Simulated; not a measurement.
# Calculated records

Some values are withheld and marked by numbers in brackets.

```cif
data_zrs2
_symmetry_space_group_name_H-M 'P 1'
_symmetry_Int_Tables_number 1
_cell_length_a 3.8115
_cell_length_b 3.8115
_cell_length_c 17.9156
_cell_angle_alpha 90.000
_cell_angle_beta 90.000
_cell_angle_gamma 120.000
_cell_volume 225.40
loop_
_atom_site_label
_atom_site_type_symbol
_atom_site_fract_x
_atom_site_fract_y
_atom_site_fract_z
_atom_site_occupancy
S1 S 0.33333 0.66667 0.57567 1
Zr2 Zr 0.00000 0.00000 0.50000 1
S3 S 0.66667 0.33333 0.42433 1
_calc_subject 'Bands by layer and vacuum level of monolayer T-ZrS2, strain +5 %'
_calc_method 'DFT, PBEsol, plane-wave PAW, scalar-relativistic; PAW set soft_1'
_calc_program 'unnamed code'
_calc_settings_of_one_run 'cutoff 420 eV, 12×12×1 k-mesh, Fermi-Dirac occupations, smearing width 0.02 eV, photon energies (21.2, 40.8, 400, 1486.7, 9251.7) eV, gaussian fwhm 0.6 eV, lorentzian fwhm at zero 0.1 eV, sample temperature 300 K, light unpolarised, analyser angle 54.7 deg from the beam (unpolarised) or the polarisation (linear), emission gaussian fwhm 0.5 eV, emission angle 30 deg from the normal, DOS method Gaussian, spectral half width 0.05 eV, supercell matrix ([1, 0, 0], [0, 1, 0], [0, 0, 1]), paw, PAW set soft 1'
_calc_cost '2 runs, 4.7 s in all on 4 threads of Intel Xeon Platinum 8375C at 2.90GHz (Ice Lake), shared host (the runs of this entry)'
_calc_notes 'At 1486.7 eV the valence spectrum has its highest listed peaks within 13 eV at 1.8 eV (S 3p), 2.8 eV (S 3p) and 11.1 eV (S 3s), and the deeper Zr 4p line at 26.8 eV is higher still (without the spin–orbit splitting that a measurement shows). The affinity uses the Kohn–Sham gap, which is too small, so the true affinity is lower and the true ionisation potential usually higher.'
_calc_ionisation_potential '6.65 eV'
_calc_electron_affinity_kohn_sham '[1]'
```

Fill in the bracketed values.

[1] electron affinity (Kohn–Sham) (ZrS2): 5.08 eV. The valence top of monolayer T-ZrS2, strain +5 % lies 6.65 eV below the vacuum and the lowest empty level 5.08 eV.

[Logs are printed without paths, hosts, clocks, repeated set-up lines and the standing remarks that a program may print on its own settings, such as how far it seeks lower states.]

[Hosts, paths, dates, database ids (printed as entryN), source tags and the programs' standing remarks are cut or masked in the printed files.]

[Maps of the electrostatic potential energy from the program leave out the sawtooth potential of an applied field or a dipole correction, so their vacuum need not be flat; work functions include it.]
